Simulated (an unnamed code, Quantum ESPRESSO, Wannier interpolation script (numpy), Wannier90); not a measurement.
# MnAs: Hall response at cheaper and tighter settings

Cheaper and tighter settings are run for MnAs. Which results move, and what do they cost?

Method: PBE, plane waves, spinors with spin–orbit coupling; Wannier interpolation on the unnamed code's states.

Most raw output is cut from this account.

The database entry behind the starting cell differs from later determinations by our own check (0.1 to 0.3 % short, probably kX units), so it need not match the best structure at ambient conditions.

## 1. The structure

The structure is hexagonal, space group P6_3/mmc (No. 194). The conventional cell has a = 3.710 Å, b = 3.710 Å, c = 5.691 Å, α = 90.00°, β = 90.00°, γ = 120.00°. Nearest to Mn lie 6 As at 2.57 Å and 2 Mn at 2.85 Å. As has 6 Mn at 2.57 Å nearest. Farther neighbours are not listed.

The cell is taken from the Crystallography Open Database. 

## 2. SCF on spinors, the unnamed code

Anomalous and spin Hall currents need spin–orbit coupling here, so the states are spinors from the start. The run fixes the density and the energy scale for the windows of the Wannier step. With the coupling on, the direction of the moments lowers the symmetry and decides which components may be finite. A path through the zone is solved too, as a test for the model.

Starting order: parallel moments, majority spin along (0.00, 0.00, 1.00).

Contents of input.yaml:

```yaml
crystal:
  lattice:
    - [3.71, 0.0, 0.0]
    - [-1.855, 3.212954248, 0.0]
    - [0.0, 0.0, 5.691]
  atoms:
    - { symbol: Mn, position: [0.0, 0.0, 0.0], spin: 3.5, spin_axis: [0.0, 0.0, 1.0] }
    - { symbol: Mn, position: [0.0, 0.0, 0.5], spin: 3.5, spin_axis: [0.0, 0.0, 1.0] }
    - { symbol: As, position: [0.3333333333, 0.6666666667, 0.25] }
    - { symbol: As, position: [0.6666666667, 0.3333333333, 0.75] }
kpoints:
  mp_grid: { grid: [5, 5, 3] }
  band_path:
    path:
      - [0.0, 0.0, 0.0]
      - [0.5, 0.0, 0.0]
      - [0.3333333333, 0.3333333333, 0.0]
      - [0.0, 0.0, 0.0]
      - [0.0, 0.0, 0.5]
      - [0.5, 0.0, 0.5]
    npoints: 15
scf:
  occupations: { method: fermi_dirac, width: 0.05 }
  n_extra_bands: 30
  max_iter: 120
  lower_state_search: "off"
hamiltonian:
  xc: pbe
  pseudopotentials: { kind: nc_fr }
magnetization:
  noncollinear: true
  spin_orbit: true
basis:
  ecutwfc: 910.0
output:
  write_bands: true
  eigenvalues: true
checkpoint:
  write: ck
```

Launch:

```bash
$ dft run input.yaml --threads 4 --pin off --max-ram 16384MiB --backend cpu --events-out ev --progress --plain --runs-dir out
```

Wall time 61 s (4 threads of Arm Neoverse V2, shared host); peak memory 1.9 GiB; 4 min of CPU time.

Read from the output:

```
Fermi energy  : 13.45 eV
magnetization : 6.750 μB
```

The run ends ferromagnetic, in the typed pattern.

The cutoff lies under the one recommended for these potentials, to save time; total energies need not be converged at it.

## 3. The Wannier set

The dense sums are done on a tight-binding model made from this coarse mesh. The frozen window covers the Fermi energy, where the model has to be best; the outer window reaches high to give the trial orbitals states to project on.

Trial orbitals: Mn 4s, Mn 4p, Mn 3d, As 4s and As 4p (52 spinor functions). The windows are counted from the Fermi energy of the run before: outer to 37.7 eV above it, frozen to 2.0 eV.

input.yaml, the sections that differ from step 2:

```yaml
kpoints:
  mp_grid: { grid: [5, 5, 3] }
checkpoint:
  read: ck
  post_process_only: true
output:
  wannier:
    kmesh: [4, 4, 3]
    projections:
      - { species: Mn, l: s, shell: 4 }
      - { species: Mn, l: p, shell: 4 }
      - { species: Mn, l: d, shell: 3 }
      - { species: As, l: s, shell: 4 }
      - { species: As, l: p, shell: 4 }
    seedname: w
    disentanglement:
      window: [0.16, 51.14]
      frozen_window: [0.16, 15.45]
      conv_tol: 1.0e-07
      mix: 0.5
    minimise: true
    stability_check: false
    conv_tol: 1.0e-05
    max_iter: 1500
    write_tb: true
    ahc: { kmesh: [12, 12, 9], sigma_tolerance_s_per_cm: 50.0 }
# crystal, scf, hamiltonian, magnetization, basis: as in step 2
```

The job ended after 3 min (4 threads; peak memory 2 GiB).

Read from the output:

```
gauge-invariant spread      : 38.08 Å²
total spread                : 47.89 Å²
line searches of the spread : 717
subspace iterations         : 182
```

The run warns that some states missed the solver's threshold; the test on the path below shows whether that reached the model.

## 4. Berry-phase sums

Now the model is summed over the zone. Several meshes show the convergence; the finer ones use the symmetry of the state to skip equivalent points.

A script picks the subspace from the projections, lowers the spread by a short descent, and takes spin and orbital operators from the orthonormalised projections. Pairs of states closer than 0.02 eV are damped in the spin and orbital sums (the key broadening serves the optics alone). Meshes are rounded to multiples of the Wannier mesh, and the results are averaged over the point group, which imposes its zeros and equalities. The tops of the windows are set anew from the energies on the Wannier mesh. Vectors are given as (σ_yz, σ_zx, σ_xy). The axis is that of the majority spin, which the programs print as a positive magnetization (up less down electrons); the magnetic moment of electrons points against their spin, so papers that count along it give the other sign.

Contents of berry.in:

```
seed = w
model = projections
fermi_energy = 13.45442
temperature = 300
threads = 4
electrons = 24
moments = 0.000 0.000 3.159  -0.000 -0.000 3.159  -0.000 0.000 -0.027  -0.000 0.000 -0.027
meshes = 28 28 21  60 60 45  88 88 66
reduce_mesh = true
outer_window = 0.16 51.06
frozen_window = 0.16 15.45
subspace_iterations = 15
spread_steps = 150
start = atomic
broadening = 0.1
plane = -0.5 -0.0 -0.5  1 0 0  0 0 1
plane_points = 61
node_window = 0.2
node_mesh = 10
tight_binding_limit = true
bands_file = bands.tsv
path = 0 0 0  0.5 -0 0  0.33333333 0.33333333 0  0 0 0  0 0 0.5  0.5 -0 0.5
check_window = 1.5
```

Launch:

```bash
$ python berry.py berry.in
```

It took 2.8 min on 4 threads; peak memory 0.8 GiB; 8.1 min of CPU time.

Counting electrons on the dense mesh moves the Fermi energy by +55 meV from the typed one; the mesh and smearing of the self-consistent run and the miss of the model all enter. All sums of the script use the moved value.

The model follows the run's bands within 1.5 eV of the Fermi energy to 19 meV r.m.s. and 118 meV at worst, inside the 50 and 400 meV that were set as limits.

On the meshes from coarse to fine the Hall conductivity along the spin axis at 300 K reads -489, -647 and -544 S/cm. The last step changes it by about 19 %, so the sum is not converged.

On the meshes from coarse to fine the spin Hall component z:xy at 300 K reads 7, 63 and 24 (hbar/e) S/cm. The value is small, and the last step changes it by about 39.

T = 300 K, mesh [88, 88, 66]. The anomalous Hall conductivity, xy by shift of the Fermi energy, zero at the neutral filling:

```csv
shift of the Fermi energy (eV),"anomalous Hall conductivity, xy (S/cm)"
-1.50,-166
-1.35,-208
-1.20,-293
-1.05,-564
-0.95,-696
-0.80,-582
-0.65,-251
-0.50,-196
-0.35,-158
-0.20,-295
-0.05,-469
0.00,-544
0.05,-697
0.20,-624
0.35,-352
0.50,-467
0.65,113
0.80,-518
0.95,-1161
1.05,-1408
1.20,-12.9
1.35,-173
1.50,-116
```

T = 300 K, mesh [88, 88, 66]. Table of spin Hall conductivity, z:xy by shift of the Fermi energy, zero at the neutral filling:

shift of the Fermi energy (eV), spin Hall conductivity, z:xy ((hbar/e) S/cm) and a bar from the least value:
```
    -1.50        148 #####################
    -1.40        155 ######################
    -1.35        159 ######################
    -1.25        169 ######################
    -1.20        175 #######################
    -1.10        214 ########################
    -1.00        306 #############################
    -0.95        300 ############################
    -0.85        230 #########################
    -0.75        171 ######################
    -0.70        144 #####################
    -0.60         95 ###################
    -0.55         84 ###################
    -0.45         63 ##################
    -0.35         71 ##################
    -0.30         82 ##################
    -0.20         79 ##################
    -0.10         53 #################
    -0.05         43 #################
     0.00         24 ################
     0.05          2 ###############
     0.10         -4 ###############
     0.20         14 ###############
     0.30         80 ##################
     0.35         47 #################
     0.45       -129 #########
     0.55       -225 #####
     0.60       -298 #
     0.70       -325 
     0.75       -277 ##
     0.85        -76 ###########
     0.95       -100 ##########
     1.00       -242 ####
     1.10       -232 ####
     1.20        254 ##########################
     1.25        337 ##############################
     1.35        287 ############################
     1.40        249 ##########################
     1.50        276 ###########################
```

## 5. SCF on spinors, the unnamed code

The chain is run anew with the cutoff, the self-consistent mesh and the top of the frozen window raised together, so their effects aren't told apart.

Starting order: parallel moments, majority spin along (0.00, 0.00, 1.00).

input.yaml, the sections that differ from step 3:

```yaml
kpoints:
  mp_grid: { grid: [7, 7, 4] }
  band_path:
    path:
      - [0.0, 0.0, 0.0]
      - [0.5, 0.0, 0.0]
      - [0.3333333333, 0.3333333333, 0.0]
      - [0.0, 0.0, 0.0]
      - [0.0, 0.0, 0.5]
      - [0.5, 0.0, 0.5]
    npoints: 15
basis:
  ecutwfc: 1040.0
output:
  write_bands: true
  eigenvalues: true
checkpoint:
  write: ck
# crystal, scf, hamiltonian, magnetization: as in step 3
```

Launch:

```bash
$ dft run input.yaml --threads 4 --pin off --max-ram 16384MiB --backend cpu --events-out ev --progress --plain --runs-dir out
```

The job ended after 88 s (4 threads; peak memory 2.2 GiB; 5.8 min of CPU time).

This step gave:

```yaml
fermi_energy: 13.54 eV
magnetization: 6.431 μB
```

The run ends ferromagnetic, in the typed pattern.

Against the run before, the free energy moves by -415 meV an atom.

## 6. Wannier functions

The Wannier step is made anew for this run.

Trial orbitals: Mn 4s, Mn 4p, Mn 3d, As 4s and As 4p (52 spinor functions). The windows are counted from the Fermi energy of the run before: outer to 37.7 eV above it, frozen to 3.0 eV.

input.yaml, the sections that differ from step 5:

```yaml
kpoints:
  mp_grid: { grid: [7, 7, 4] }
checkpoint:
  read: ck
  post_process_only: true
output:
  wannier:
    kmesh: [4, 4, 3]
    projections:
      - { species: Mn, l: s, shell: 4 }
      - { species: Mn, l: p, shell: 4 }
      - { species: Mn, l: d, shell: 3 }
      - { species: As, l: s, shell: 4 }
      - { species: As, l: p, shell: 4 }
    seedname: w
    disentanglement:
      window: [0.14, 51.23]
      frozen_window: [0.14, 16.54]
      conv_tol: 1.0e-07
      mix: 1.0
    minimise: true
    stability_check: false
    conv_tol: 1.0e-05
    max_iter: 1500
    write_tb: true
    ahc: { kmesh: [12, 12, 9], sigma_tolerance_s_per_cm: 10.0 }
# crystal, scf, hamiltonian, magnetization, basis: as in step 5
```

The job ended after 9.3 min (4 threads; peak memory 2.3 GiB).

Numbers from this step:

* gauge-invariant spread: 39.05 Å²
* total spread: 48.99 Å²
* line searches of the spread: 712
* subspace iterations: 83

The run warns that some states missed the solver's threshold; the test on the path below shows whether that reached the model.

## 7. Interpolation on dense meshes

The script again builds its own model from the overlaps and sums it.

Contents of berry.in:

```
seed = w
model = projections
fermi_energy = 13.53709
temperature = 300
threads = 4
electrons = 24
moments = 0.000 -0.000 3.065  -0.000 0.000 3.065  -0.000 0.000 -0.056  -0.000 -0.000 -0.056
meshes = 28 28 21  60 60 45  88 88 66
reduce_mesh = true
outer_window = 0.14 51.18
frozen_window = 0.14 16.54
subspace_iterations = 15
spread_steps = 150
start = atomic
broadening = 0.2
plane = -0.0 -0.5 -0.5  0 1 0  0 0 1
plane_points = 61
node_window = 0.2
node_mesh = 10
tight_binding_limit = true
bands_file = bands.tsv
path = 0 0 0  0.5 -0 0  0.33333333 0.33333333 0  0 0 0  0 0 0.5  0.5 -0 0.5
check_window = 1.5
```

Launch:

```bash
$ python berry.py berry.in
```

Wall time 2.8 min (4 threads); peak memory 0.81 GiB.

Counting electrons on the dense mesh moves the Fermi energy by -20 meV from the typed one; the mesh and smearing of the self-consistent run and the miss of the model all enter. All sums of the script use the moved value.

The model follows the run's bands within 1.5 eV of the Fermi energy to 13 meV r.m.s. and 80 meV at worst, inside the 50 and 400 meV that were set as limits.

On the meshes from coarse to fine the Hall conductivity along the spin axis at 300 K reads -642, -1096 and -622 S/cm. The last step changes it by about 76 %, so the sum is not converged.

On the meshes from coarse to fine the spin Hall component z:xy at 300 K reads -28, 31 and 6 (hbar/e) S/cm. The value is small, and the last step changes it by about 25.

## 8. Self-consistent run, the unnamed code

The chain is run anew with the cutoff, the self-consistent mesh, the Wannier mesh and the top of the frozen window raised together, so their effects aren't told apart.

Starting order: parallel moments, majority spin along (0.00, 0.00, 1.00).

input.yaml, the sections that differ from step 6:

```yaml
kpoints:
  mp_grid: { grid: [8, 8, 5] }
  band_path:
    path:
      - [0.0, 0.0, 0.0]
      - [0.5, 0.0, 0.0]
      - [0.3333333333, 0.3333333333, 0.0]
      - [0.0, 0.0, 0.0]
      - [0.0, 0.0, 0.5]
      - [0.5, 0.0, 0.5]
    npoints: 15
basis:
  ecutwfc: 1310.0
output:
  write_bands: true
  eigenvalues: true
checkpoint:
  write: ck
# crystal, scf, hamiltonian, magnetization: as in step 6
```

Launch:

```bash
$ dft run input.yaml --threads 4 --pin off --max-ram 16384MiB --backend cpu --events-out ev --progress --plain --runs-dir out
```

Run time: 2.3 min. Hardware: 4 threads; peak memory 3 GiB; 9.1 min of CPU time.

Read from the output:

```yaml
fermi_energy: 13.50 eV
magnetization: 6.467 μB
```

The run ends ferromagnetic, in the typed pattern.

Against the run before, the free energy moves by -47 meV an atom.

## 9. Overlaps and projections

Trial orbitals: Mn 4s, Mn 4p, Mn 3d, As 4s and As 4p (52 spinor functions). The windows are counted from the Fermi energy of the run before: outer to 37.7 eV above it, frozen to 4.0 eV.

input.yaml, the sections that differ from step 8:

```yaml
kpoints:
  mp_grid: { grid: [8, 8, 5] }
checkpoint:
  read: ck
  post_process_only: true
output:
  wannier:
    kmesh: [5, 5, 3]
    projections:
      - { species: Mn, l: s, shell: 4 }
      - { species: Mn, l: p, shell: 4 }
      - { species: Mn, l: d, shell: 3 }
      - { species: As, l: s, shell: 4 }
      - { species: As, l: p, shell: 4 }
    seedname: w
    disentanglement:
      window: [0.15, 51.19]
      frozen_window: [0.15, 17.5]
      conv_tol: 1.0e-07
      mix: 1.0
    minimise: true
    stability_check: false
    conv_tol: 1.0e-05
    max_iter: 1500
    write_tb: true
    ahc: { kmesh: [15, 15, 9], sigma_tolerance_s_per_cm: 10.0 }
# crystal, scf, hamiltonian, magnetization, basis: as in step 8
```

Wall time 8.3 min (4 threads); peak memory 4.3 GiB.

This step gave:

| Quantity | Value |
| --- | --- |
| gauge-invariant spread | 41.19 Å² |
| total spread | 51.30 Å² |
| line searches of the spread | 664 |
| subspace iterations | 92 |

The run warns that some states missed the solver's threshold; the test on the path below shows whether that reached the model.

## 10. Sums over the zone

Contents of berry.in:

```
seed = w
model = projections
fermi_energy = 13.49556
temperature = 300
threads = 4
electrons = 24
moments = 0.000 0.000 3.073  -0.000 -0.000 3.073  0.000 0.000 -0.050  0.000 -0.000 -0.050
meshes = 30 30 18  65 65 39  95 95 57
reduce_mesh = true
outer_window = 0.15 51.08
frozen_window = 0.15 17.50
subspace_iterations = 15
spread_steps = 150
start = atomic
l_leaves_out = 3 4  # p shells of the metals
broadening = 0.1
plane = -0.5 -0.0 -0.5  1 0 0  0 0 1
plane_points = 61
node_window = 0.2
node_mesh = 10
tight_binding_limit = true
bands_file = bands.tsv
path = 0 0 0  0.5 -0 0  0.33333333 0.33333333 0  0 0 0  0 0 0.5  0.5 -0 0.5
check_window = 1.5
```

Launch:

```bash
$ python berry.py berry.in
```

Elapsed: 3.2 min, on 4 threads; peak memory 1.2 GiB; 8.5 min of CPU time.

The model follows the run's bands within 1.5 eV of the Fermi energy to 12 meV r.m.s. and 78 meV at worst, inside the 50 and 400 meV that were set as limits.

On the meshes from coarse to fine the Hall conductivity along the spin axis at 300 K reads -589, -532 and -619 S/cm. The last step changes it by about 14 %, so the sum is not converged.

On the meshes from coarse to fine the spin Hall component z:xy at 300 K reads -26, -29 and -23 (hbar/e) S/cm. The value is small, and the last step changes it by about 6.

(Part 1 of 2 ends here.)

[Logs and program files are shortened in this print: banners, set-up blocks, solver, clock and traceback lines can be left out without a mark of their own.]

[Logs are printed without paths, hosts, clocks, repeated set-up lines and the standing remarks that a program may print on its own settings, such as how far it seeks lower states.]

[Hosts, paths, dates, database ids (printed as entryN), source tags and the programs' standing remarks are cut or masked in the printed files.]

[Where a cell is said to come from a database of computed structures, the database is the Materials Project.]

[Lattice constants of own cells that a recipe calls measured were typed without a cited source.]

[This study's Quantum ESPRESSO runs used version 7.5.]
